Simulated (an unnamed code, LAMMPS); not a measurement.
## A frame of liquid Mg44Si45Fe11 (at. %) from 1400 K, run at 300 K (62 atoms): a short ab initio trajectory

How do the atoms of a frame of liquid Mg44Si45Fe11 (at. %) from 1400 K, run at 300 K (62 atoms) move, and what local order do they keep?

Program: the unnamed code. Level of theory: Kohn-Sham DFT, PBEsol, PAW (set soft_2), plane waves. Results are calculated unless marked as measured.

Report form: the programs' logs are mostly left out.

In doubt: warnings of the run leave room for a lower electronic state (step 4), so energies may not be the lowest and differences between runs may mislead.

## (1) Starting point

The cell holds 62 atoms: 27 Mg, 28 Si and 7 Fe. Its edges and angles: a = 11.719 Å, b = 11.719 Å, c = 11.719 Å, α = 90.0°, β = 90.0°, γ = 90.0°. 62 atoms (27 Mg, 28 Si, 7 Fe) placed at random at 2.32 g/cm³, melted at 2000 K for 10 ps at fixed volume with the MEAM Al-Si-Mg-Cu-Fe potential (Jelinek et al., Phys. Rev. B 85, 245102 (2012)). Snapshot at the end of a hold of 10 ps at 1400 K and zero pressure.

Limits known from the start: The starting topology of bonds comes from the classical model, and needn't be the one that DFT or experiment would give. The cell was made at 1400 K but the dynamics is set to 300 K: the trajectory isn't one at 1400 K. Sampling is at Γ alone, for a cell whose shortest periodic width is 12 Å.

## (2) The classical run that made the cell

A classical potential supplies the starting structure, since it reaches far longer times than DFT.

This step: classical MD, MEAM Al-Si-Mg-Cu-Fe potential (Jelinek et al., Phys. Rev. B 85, 245102 (2012)) (LAMMPS 22 Jul 2025 - Update 4).

File in.lmp:

```
# melt-quench of Mg27Si28Fe7
units metal
atom_style atomic
boundary p p p
region box block 0 10.9515 0 10.9515 0 10.9515
create_box 3 box
mass 1 24.3050   # Mg
mass 2 28.0850   # Si
mass 3 55.8450   # Fe
create_atoms 1 random 27 83463 NULL overlap 1.99 maxtry 2000
create_atoms 2 random 28 83470 NULL overlap 1.99 maxtry 2000
create_atoms 3 random 7 83477 NULL overlap 1.99 maxtry 2000
pair_style meam
pair_coeff * * library.meam AlS SiS MgS CuS FeS AlSiMgCuFe.meam MgS SiS FeS
neigh_modify delay 0 every 1 check yes
thermo_style custom step time temp pe press density
thermo_modify norm yes
timestep 0.002
thermo 100
min_style cg
minimize 1e-4 1e-4 200 2000
reset_timestep 0
velocity all create 2000 83464 mom yes dist gaussian
fix lim all nve/limit 0.05
fix lan all langevin 2000 2000 0.2 83465 zero yes
thermo 500
run 1000 post no
unfix lim
unfix lan
thermo 833
fix md all nvt temp 2000 2000 0.2
run 5000 post no
unfix md
thermo 833
fix md all npt temp 2000 1400 0.2 iso 0 0 2
run 2500 post no
unfix md
compute msd all msd com yes
thermo 1250
fix md all npt temp 1400 1400 0.2 iso 0 0 2
run 5000 post no
print "== T1400: mean square displacement over the hold $(c_msd[4]:%.2f) A^2"
unfix md
uncompute msd
write_dump all custom T1400.dump id type xs ys zs modify sort id
```

Run with:

```sh
$ lmp -in in.lmp -log none -nocite
```

## (3) Single point at the start

A single point comes first, to see the forces before anything moves.

File input.yaml:

```yaml
crystal:
  lattice:
    - [11.71886, 0.0, 0.0]
    - [0.0, 11.71886, 0.0]
    - [0.0, 0.0, 11.71886]
  atoms:
    - { symbol: Mg, position: [0.7486, 0.56082, 0.74998] }
    - { symbol: Mg, position: [0.36566, 0.06304, 0.90748] }
    - { symbol: Mg, position: [0.89728, 0.28037, 0.45212] }
    - { symbol: Mg, position: [0.02922, 0.82931, 0.11047] }
    - { symbol: Mg, position: [0.33302, 0.23322, 0.46599] }
    - { symbol: Mg, position: [0.58266, 0.3992, 0.94811] }
    - { symbol: Mg, position: [0.11516, 0.42485, 0.73768] }
    - { symbol: Mg, position: [0.81985, 0.93085, 0.26499] }
[... 50 atom lines left out ...]
    - { symbol: Fe, position: [0.53502, 0.3908, 0.28368], spin: 2.2 }
    - { symbol: Fe, position: [0.42103, 0.31989, 0.74748], spin: 2.2 }
    - { symbol: Fe, position: [0.59403, 0.43874, 0.48732], spin: 2.2 }
    - { symbol: Fe, position: [0.37793, 0.59531, 0.22261], spin: 2.2 }
magnetization:
  spin_polarized: true
kpoints:
  mp_grid: { grid: [1, 1, 1] }
hamiltonian:
  xc: pbesol
scf:
  occupations: { method: fermi_dirac, width: 0.05 }
  lower_state_search: "off"
output:
  forces: true
```

Run with:

```sh
$ dft run input.yaml --threads 8 --pin off --max-ram 15872MiB --backend cpu --events-out ev --progress --plain --runs-dir out
```

Run time: 51 s. Hardware: 8 threads of Arm Neoverse V2, shared host; peak memory 2.9 GiB.

Read from the output:

* free energy: -100135.0542 eV
* free energy per atom: -1615.0815 eV/atom
* SCF cycles: 60
* r.m.s. force component: 0.6937 eV/Å
* longest force: 2.373 eV/Å
* Fermi energy: 4.443 eV
* total moment: 11.4 μB
* absolute moment: 16.13 μB

The r.m.s. force component of 0.69 eV/Å sets the starting point.

Neighbours are counted within 2.98 Å (Si-Si), 3.35 Å (Si-Mg), 2.88 Å (Si-Fe), 2.58 Å (Fe-Fe), cutoffs set anew for this text.

Length of the force by element and coordination:

| element | coordination | atoms | mean length of the force (eV/Å) | spread | least | most |
| --- | --- | --- | --- | --- | --- | --- |
| Fe | all | 7 | 1.08 | 0.292 | 0.568 | 1.40 |
| Fe | 4 | 3 | 0.786 | 0.161 | 0.568 | 0.952 |
| Fe | 5 | 3 | 1.37 | 0.0209 | 1.36 | 1.40 |
| Fe | 6 | 1 | 1.08 | 0 | 1.08 | 1.08 |
| Mg | all | 27 | 0.981 | 0.585 | 0.181 | 2.11 |
| Mg | 1 | 2 | 0.691 | 0.232 | 0.459 | 0.923 |
| Mg | 2 | 4 | 1.07 | 0.532 | 0.489 | 1.62 |
| Mg | 3 | 11 | 0.808 | 0.488 | 0.181 | 1.65 |
| Mg | 4 | 6 | 1.31 | 0.656 | 0.536 | 2.11 |
| Mg | 5 | 2 | 1.03 | 0.576 | 0.457 | 1.61 |
| Mg | 6 | 2 | 1.00 | 0.688 | 0.314 | 1.69 |
| Si | all | 28 | 1.15 | 0.557 | 0.297 | 2.37 |
| Si | 3 | 1 | 1.10 | 0 | 1.10 | 1.10 |
| Si | 4 | 4 | 0.719 | 0.252 | 0.362 | 1.05 |
| Si | 5 | 9 | 1.15 | 0.714 | 0.297 | 2.37 |
| Si | 6 | 8 | 1.25 | 0.471 | 0.416 | 1.87 |
| Si | 7 | 6 | 1.30 | 0.431 | 0.564 | 1.87 |

## (4) Dynamics started at 300 K

A Nosé–Hoover thermostat steers the temperature while disturbing the dynamics little. The time step is 2.0 fs.

Edit input.yaml of step 3 so:

```diff
@@ -18 +18,8 @@
   forces: true
+md:
+  timestep: 2.0
+  n_steps: 80
+  ensemble: nvt_nose_hoover
+  temperature: 300
+  initial_velocities: maxwell_boltzmann
+  seed: 1756
```

Wall time 55 min (8 threads); peak memory 3.5 GiB.

The program notes that starting moments were not kept and it switched symmetry off. Further notices: minimisation begun; trajectory energy imbalance.

Rows from the run:

| time (fs) | T (K) | potential (meV/atom) | conserved (meV/atom) |
| --- | --- | --- | --- |
| 0.0 | 300 | 0.0 | 0.00 |
| 10.0 | 436 | -17.4 | -0.06 |
| 22.0 | 755 | -59.4 | -0.14 |
| 32.0 | 879 | -79.8 | -0.13 |
| 42.0 | 872 | -87.4 | -0.09 |
| 54.0 | 865 | -97.7 | -0.10 |
| 64.0 | 889 | -109.0 | -0.11 |
| 74.0 | 908 | -119.9 | -0.13 |
| 86.0 | 871 | -126.3 | -0.13 |
| 96.0 | 828 | -131.2 | -0.65 |
| 106.0 | 806 | -138.3 | -0.67 |
| 118.0 | 812 | -151.0 | -0.67 |
| 128.0 | 842 | -165.4 | -0.71 |
| 138.0 | 811 | -172.4 | -0.71 |
| 150.0 | 730 | -174.4 | -0.70 |
| 160.0 | 696 | -179.2 | -0.70 |

Mean square displacement from the first frame to the last: Mg 1.2 Å², Si 0.78 Å², Fe 0.28 Å².

Table of mean square displacement by time lag:

| time lag (fs) | Fe (Å²) | Mg (Å²) | Si (Å²) |
| --- | --- | --- | --- |
| 2.0 | 1.4e-4 | 3.3e-4 | 2.7e-4 |
| 4.0 | 5.6e-4 | 0.00131 | 0.00108 |
| 8.0 | 0.00224 | 0.00528 | 0.00432 |
| 10.0 | 0.00350 | 0.00828 | 0.00674 |
| 14.0 | 0.00684 | 0.0163 | 0.0132 |
| 18.0 | 0.0112 | 0.0271 | 0.0216 |
| 20.0 | 0.0138 | 0.0335 | 0.0265 |
| 24.0 | 0.0195 | 0.0483 | 0.0376 |
| 28.0 | 0.0261 | 0.0657 | 0.0502 |
| 30.0 | 0.0297 | 0.0753 | 0.0570 |
| 34.0 | 0.0372 | 0.0963 | 0.0716 |
| 36.0 | 0.0411 | 0.108 | 0.0793 |
| 40.0 | 0.0493 | 0.132 | 0.0953 |
| 44.0 | 0.0578 | 0.158 | 0.112 |
| 46.0 | 0.0621 | 0.172 | 0.121 |
| 50.0 | 0.0707 | 0.201 | 0.139 |
| 54.0 | 0.0793 | 0.232 | 0.157 |
| 56.0 | 0.0836 | 0.248 | 0.166 |
| 60.0 | 0.0921 | 0.281 | 0.185 |
| 62.0 | 0.0963 | 0.298 | 0.195 |
| 66.0 | 0.104 | 0.332 | 0.215 |
| 70.0 | 0.112 | 0.368 | 0.235 |
| 72.0 | 0.116 | 0.386 | 0.246 |
| 76.0 | 0.124 | 0.423 | 0.267 |
| 80.0 | 0.131 | 0.461 | 0.289 |

Over the second half of 160 fs the temperature averages 807 K, falling from about 858 to 731 K (means over the first and last quarter of that half). The conserved energy stays within 0.71 meV/atom, peak to peak. From first frame to last Mg has the largest mean square displacement, 1.2 Å² at the end; the farthest move is 2.09 Å. The mean temperature of 807 K lies well off the 300 K of the input, so the thermostat hasn't yet brought the run to equilibrium. The run spans 0.16 ps, too short for its means to be equilibrium values.

## (5) Structure statistics late in the run

The g(r) is a mean over the second half.

Density 1.89 g/cm³, 25.96 Å³ an atom.

Mean of 15 frames. g(r), total and by pair (bins of 0.2 Å):

| r (Å) | total | Si-Si | Si-Mg | Si-Fe | Mg-Mg | Mg-Fe | Fe-Fe |
| --- | --- | --- | --- | --- | --- | --- | --- |
| 2.00 | 0.07 | 0.00 | 0.00 | 0.67 | 0.00 | 0.00 | 0.00 |
| 2.20 | 1.08 | 0.28 | 0.00 | 9.98 | 0.00 | 0.00 | 0.00 |
| 2.40 | 1.13 | 2.38 | 0.05 | 5.84 | 0.00 | 0.15 | 1.18 |
| 2.60 | 1.21 | 1.57 | 1.33 | 2.01 | 0.00 | 0.78 | 6.68 |
| 2.80 | 1.78 | 1.38 | 3.04 | 0.48 | 0.22 | 1.52 | 4.65 |
| 3.00 | 1.58 | 0.89 | 2.38 | 0.43 | 1.10 | 1.58 | 4.46 |
| 3.20 | 1.39 | 1.08 | 1.71 | 0.55 | 1.87 | 0.57 | 2.38 |
| 3.40 | 1.24 | 0.84 | 1.15 | 0.49 | 2.27 | 0.93 | 3.62 |
| 3.60 | 1.08 | 1.00 | 1.04 | 0.37 | 1.68 | 1.00 | 1.32 |
| 3.80 | 0.92 | 0.86 | 0.83 | 0.96 | 1.05 | 1.06 | 1.09 |
| 4.00 | 0.87 | 1.14 | 0.69 | 1.05 | 0.89 | 0.79 | 1.08 |
| 4.20 | 0.79 | 0.80 | 0.65 | 1.24 | 0.60 | 0.95 | 2.75 |
| 4.40 | 0.92 | 1.12 | 0.68 | 1.54 | 0.83 | 0.92 | 1.72 |
| 4.60 | 0.90 | 1.04 | 0.73 | 1.41 | 0.70 | 1.21 | 0.25 |
| 4.80 | 0.84 | 0.88 | 0.77 | 0.81 | 0.81 | 1.16 | 0.30 |
| 5.00 | 0.96 | 0.83 | 1.04 | 0.99 | 0.91 | 1.11 | 0.14 |
| 5.20 | 1.05 | 0.92 | 1.03 | 1.04 | 1.13 | 1.29 | 0.83 |
| 5.40 | 1.04 | 1.04 | 1.02 | 0.92 | 1.21 | 1.06 | 0.00 |
| 5.60 | 1.08 | 0.96 | 1.30 | 0.97 | 1.00 | 0.85 | 0.00 |
| 5.80 | 1.07 | 1.02 | 1.18 | 0.89 | 1.09 | 1.00 | 0.00 |

## (6) Single point at the last frame

The last frame is solved once more, with the analyses that the dynamics left out.

File input.yaml:

```yaml
crystal:
  lattice:
    - [11.71886, 0.0, 0.0]
    - [0.0, 11.71886, 0.0]
    - [0.0, 0.0, 11.71886]
  atoms:
    - { symbol: Mg, position: [0.75271, 0.59718, 0.69521] }
    - { symbol: Mg, position: [0.41363, 0.04803, 0.986] }
    - { symbol: Mg, position: [0.75804, 0.17131, 0.42802] }
    - { symbol: Mg, position: [0.97173, 0.79778, 0.11233] }
    - { symbol: Mg, position: [0.25335, 0.30819, 0.38397] }
    - { symbol: Mg, position: [0.49942, 0.41254, 0.91575] }
    - { symbol: Mg, position: [0.12765, 0.44226, 0.80957] }
    - { symbol: Mg, position: [0.78195, 0.89654, 0.29491] }
[... 50 atom lines left out ...]
    - { symbol: Fe, position: [0.52994, 0.35786, 0.30217], spin: 2.2 }
    - { symbol: Fe, position: [0.4005, 0.32177, 0.712], spin: 2.2 }
    - { symbol: Fe, position: [0.58542, 0.45154, 0.53772], spin: 2.2 }
    - { symbol: Fe, position: [0.41232, 0.62456, 0.24316], spin: 2.2 }
magnetization:
  spin_polarized: true
kpoints:
  mp_grid: { grid: [1, 1, 1] }
hamiltonian:
  xc: pbesol
scf:
  occupations: { method: fermi_dirac, width: 0.05 }
  lower_state_search: "off"
output:
  forces: true
  stress: true
  populations: true
  dos:
    method: { smearing: { sigma: 0.1 } }
    de: 0.1
    projected: { site_lists: { Fe: [Fe], Mg: [Mg], Si: [Si] } }
  eigenvalues: true
  write_density: true
  write_potential: true
  volumetric_format: npy
  elf: true
```

Run time: 2.3 min. Hardware: 8 threads; peak memory 3.3 GiB; 17 min of CPU time.

Read from the output:

| Property | Result |
| --- | --- |
| free energy | -100146.1641 eV |
| free energy per atom | -1615.2607 eV/atom |
| SCF cycles | 76 |
| pressure | -5.783 GPa |
| r.m.s. force component | 0.5014 eV/Å |
| longest force | 2.005 eV/Å |
| Fermi energy | 4.454 eV |
| levels partly filled by over 2 per cent | 11 |
| total moment | 5.682 μB |
| absolute moment | 8.098 μB |
| spilling of the projection | 0.01777 |

Length of the force by element:

| element | coordination | atoms | mean length of the force (eV/Å) | spread | least | most |
| --- | --- | --- | --- | --- | --- | --- |
| Fe | all | 7 | 1.05 | 0.417 | 0.589 | 1.85 |
| Mg | all | 27 | 0.544 | 0.354 | 0.0467 | 1.37 |
| Si | all | 28 | 0.872 | 0.432 | 0.228 | 2.01 |

Magnetic moments by element:

| element | coordination | atoms | mean moment (μB) | spread | least | most |
| --- | --- | --- | --- | --- | --- | --- |
| Fe | all | 7 | 0.759 | 0.449 | 0.135 | 1.40 |
| Mg | all | 27 | 0.0023 | 0.0052 | -0.0072 | 0.0132 |
| Si | all | 28 | -0.0057 | 0.0157 | -0.048 | 0.039 |

Density of states as counts of states in windows of 1 eV (from the Fermi level), total and the larger projections:

| from (eV) | to (eV) | total up | total down | Si p | Fe d | Si s | Mg s |
| --- | --- | --- | --- | --- | --- | --- | --- |
| -14 | -12 | 0.0 | 0.0 | 0.0 | 0.0 | 0.0 | 0.0 |
| -12 | -11 | 0.7 | 0.8 | 0.2 | 0.0 | 0.9 | 0.1 |
| -11 | -10 | 3.3 | 3.2 | 1.2 | 0.0 | 4.6 | 0.4 |
| -10 | -9 | 3.1 | 3.1 | 1.3 | 0.0 | 4.0 | 0.4 |
| -9 | -8 | 4.9 | 5.0 | 2.1 | 0.2 | 6.2 | 0.7 |
| -8 | -7 | 5.6 | 5.5 | 2.1 | 0.4 | 7.3 | 1.0 |
| -7 | -6 | 6.8 | 6.7 | 3.1 | 0.5 | 8.4 | 1.0 |
| -6 | -5 | 3.7 | 3.7 | 2.3 | 0.4 | 3.8 | 0.6 |
| -5 | -4 | 9.2 | 8.6 | 10.8 | 1.4 | 1.4 | 3.4 |
| -4 | -3 | 13.7 | 12.5 | 14.9 | 4.0 | 2.0 | 4.3 |
| -3 | -2 | 20.4 | 17.3 | 18.7 | 10.4 | 1.8 | 5.1 |
| -2 | -1 | 24.4 | 22.1 | 18.3 | 18.4 | 1.9 | 4.9 |
| -1 | 0 | 18.7 | 20.4 | 13.0 | 15.5 | 1.7 | 4.8 |
| 0 | 1 | 15.8 | 18.7 | 13.2 | 8.0 | 2.0 | 4.8 |
| 1 | 2 | 16.3 | 17.6 | 12.4 | 4.1 | 1.9 | 6.0 |
| 2 | 3 | 17.8 | 17.8 | 11.1 | 2.0 | 1.8 | 5.0 |

The stored curve holds about 223 of the 494 electrons; the rest, give or take the few that broadening carries across the Fermi level, lie in deeper levels below its range.

The levels nearest the highest filled one (over half full), pooled over k-points and spins:

| level less the highest filled one (eV) | occupation |
| --- | --- |
| -0.0886 | 0.94 |
| -0.0858 | 0.936 |
| -0.0287 | 0.825 |
| -0.0266 | 0.819 |
| -0.0114 | 0.769 |
| 0 | 0.726 |
| 0.0793 | 0.351 |
| 0.092 | 0.296 |
| 0.114 | 0.212 |
| 0.176 | 0.073 |
| 0.184 | 0.063 |
| 0.274 | 0.011 |

Spin density in the bc plane at fractional x = 0.514, with atoms of Mg and Si and Fe within 0.2 Å of it.

Ten even steps from '0' (-0.02 e/Å³) to '9' (0.19 e/Å³), each cell a mean:
```
000000000000000000000000000000000
000000000000000000000000000000000
000011100000000000000000000000000
000011100000000000000000011111000
000110000000000000000000000000000
000110000000000000000000000000000
000000000001100000111111111000000
000000000001000000001111111000000
000000000000000000000000111000000
000000000000012110000000000000000
000000000000025641001110000000000
000000000000025631001111000000000
000000000000012210001111000000000
000000000000000000000000000000000
000000000000000000000000000000000
000000001111321100000000000000000
000000001129811100000000000000000
000000000014311100001110000000000
000000000011100000001110000000000
000000000000000000000000000000000
000000000000000000000000000000000
000000000000000000000000000000000
000000000000000000000111110000000
000000000000000000000111110000000
```
Columns run along b (11.7 Å), rows up along c (11.7 Å). Atoms in or near the plane, at fractional coordinates: Mg at (0.41, 0.92), Mg at (0.78, 0.41), Si at (0.51, 0.70), Si at (0.18, 0.79), Si at (0.27, 0.50), Si at (0.60, 0.05), Fe at (0.36, 0.30).

Valence density in the bc plane at fractional x = 0.514, with atoms of Mg and Si and Fe within 0.2 Å of it. It is the smooth field of the valence electrons, not physical close to the nuclei.

Ten steps, logarithmic in the rise over the least value, from '0' (0 e/Å³) to '9' (19 e/Å³), each cell a mean:
```
000000000001244211122211100000000
000000000001699511111121110000000
001111111001587410011222211000000
001122221110122111111222211000000
001121112111011111111222211000000
001121122211111222222222211000000
001122222111112211122222211000000
001111111111112211222222211000000
001111111111111222222222211000000
001111111111112222111111110000000
001111122222223321111111100000000
111011221122223321111111000000001
111001121122111111111111122100111
211000112222111122221111588511111
111000011122211222122111588510111
110000001247752222222111133100000
000000001269973222222110000000000
000111011257752111111110000000000
000111111223321111111110000000000
000001122222211111111110000000000
000001122112110011222111112320000
000000122112110011211221112320000
000000111221100012200121101100000
000000001111100112211211000000000
```
Columns run along b (11.7 Å), rows up along c (11.7 Å). Atoms in or near the plane, at fractional coordinates: Mg at (0.41, 0.92), Mg at (0.78, 0.41), Si at (0.51, 0.70), Si at (0.18, 0.79), Si at (0.27, 0.50), Si at (0.60, 0.05), Fe at (0.36, 0.30).

The cell holds a total moment of 5.68 μB; no search proves this magnetic order the lowest.

The surroundings of Fe60, one of the 7 Fe atoms, nearest first, numbered as they follow in the input and with coordinates relative to it.

| atom | x | y | z | distance (Å) | moment (μB) | Fx | Fy | Fz (eV/Å) |
| --- | --- | --- | --- | --- | --- | --- | --- | --- |
| Fe60 | 0.00 | 0.00 | 0.00 | 0.00 | 0.45 | -0.52 | 0.42 | 0.14 |
| Si52 | -0.78 | -2.03 | -0.69 | 2.28 | -0.01 | 0.52 | -0.33 | -0.79 |
| Si34 | 1.35 | -1.63 | 0.89 | 2.30 | 0.00 | 0.36 | -0.38 | 0.40 |
| Si40 | -0.73 | 1.62 | -1.54 | 2.35 | -0.02 | 0.10 | -0.75 | 0.27 |
| Si43 | -1.19 | -0.44 | 2.07 | 2.43 | -0.01 | -0.78 | -0.45 | -1.42 |
| Si29 | 1.25 | 2.26 | -0.09 | 2.58 | -0.02 | 0.52 | -1.87 | -0.51 |
| Mg6 | 1.16 | 1.06 | 2.39 | 2.86 | 0.00 | 0.35 | -0.63 | 0.19 |
| Si45 | 1.48 | -0.62 | -2.48 | 2.96 | -0.03 | -0.37 | 0.77 | -0.06 |
| Fe57 | -2.50 | -1.53 | 0.43 | 2.97 | 0.23 | 0.24 | 0.92 | 1.10 |
| Si32 | -3.00 | 0.00 | -1.23 | 3.24 | 0.00 | 0.03 | -0.72 | -0.03 |
| Fe61 | 2.17 | 1.52 | -2.04 | 3.34 | 1.40 | -0.71 | 0.11 | -0.39 |
| Mg9 | 3.44 | 0.02 | -0.14 | 3.45 | -0.01 | 0.05 | 0.21 | -0.22 |

## (7) Outcome

```json
{"mean temperature, second half": "806.5 K", "temperature swing, second half": "50.59 K", "slope of the conserved energy against time, by least squares": "-5.49 meV/atom/ps", "free energy per atom": "-1615.2607 eV/atom", "pressure": "-5.783 GPa", "r.m.s. force component": "0.5014 eV/Å", "wall time of the 3 DFT runs": "58 min"}
```

In words: Over the second half of 160 fs the temperature averages 807 K, falling from about 858 to 731 K (means over the first and last quarter of that half). The conserved energy stays within 0.71 meV/atom, peak to peak. The mean temperature of 807 K lies well off the 300 K of the input, so the thermostat hasn't yet brought the run to equilibrium. The run spans 0.16 ps, too short for its means to be equilibrium values. 11 levels are partly filled, by over 2 % (at Γ alone): no clear gap opens at this level. The cell holds a total moment of 5.68 μB; no search proves this magnetic order the lowest.

**Limits.** In the spin-polarised runs the search for a state of lower energy was switched off. The run was spin polarised, started with 7 parallel moments, ending at 5.7 μB in the cell; that starting order needn't be the real material's, and it bears on forces, charges and levels. The moments were started parallel, whereas the real liquid is a paramagnet at this temperature. The pressure of -5.8 GPa is that of one thermal frame at a volume set beforehand, without the kinetic term.

[Logs are printed without paths, hosts, clocks, repeated set-up lines and the standing remarks that a program may print on its own settings, such as how far it seeks lower states.]

[Hosts, paths, dates, database ids (printed as entryN), source tags and the programs' standing remarks are cut or masked in the printed files.]
